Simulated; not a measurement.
Computed results, one entry a study.

**Structural relaxation of I-43d (COD entry) Si3N4, size series (224 atoms)**

The cell holds 224 atoms: 96 Si and 128 N. Cell: a = 12.949 Å, b = 12.949 Å, c = 12.949 Å, α = 90.0°, β = 90.0°, γ = 90.0°. It derives from Si3N4 (I-43d, COD entry), repeated 2×2×2. I-43d (COD entry) Si3N4 (cell 6.475, 6.475, 6.475, 90, 90, 90), 2 x 2 x 2 conventional cells; every coordinate displaced by a Gaussian of 0.03 A; then relaxed.

| Quantity | Value |
| --- | --- |
| method | Kohn-Sham DFT, PBE, PAW (set soft_2), plane waves |
| program | unnamed code |
| settings of one run | cutoff 420 eV, 1×1×1 k-mesh, Gaussian occupations, smearing width 0.025 eV, threads 8, repeats 1×1×1 |
| cost | 3 runs, 2.1 min in all on 8 threads of Arm Neoverse V2, shared host (the runs of this entry) |
| notes | One k-point samples the zone, so gaps and level spacings can miss the band edges. Only the Γ point is sampled, in a cell whose shortest periodic width is 13 Å. |
| energy change in the relaxation | -40.71 meV/atom |
| r.m.s. displacement | 0.0522 Å |
| largest displacement | 0.1053 Å |
| free energy per atom | -492.8861 eV/atom |
| density | 3.433 g/cm³ |
| pressure | 1.865 GPa |
| r.m.s. force component | 0.01303 eV/Å |
| spacing of highest filled and lowest empty level | 4.121 eV |
| wall time of the 3 DFT runs | 2.1 min |

Relaxation lowers the energy by 40.7 meV/atom and moves atoms by 0.052 Å r.m.s.; the r.m.s. force component goes from 1.1 to 0.013 eV/Å. By the final cutoffs no bond was broken or made. The r.m.s. move is of the size of the random displacements put into the start (0.052 Å r.m.s. in three dimensions). From the first step to the last the energy fell by 9.119 eV, and the largest move was 0.11 Å (Si199, with 1 other atom within 2 % of it).

[Hosts, paths, dates, database ids (printed as entryN), source tags and the programs' standing remarks are cut or masked in the printed files.]
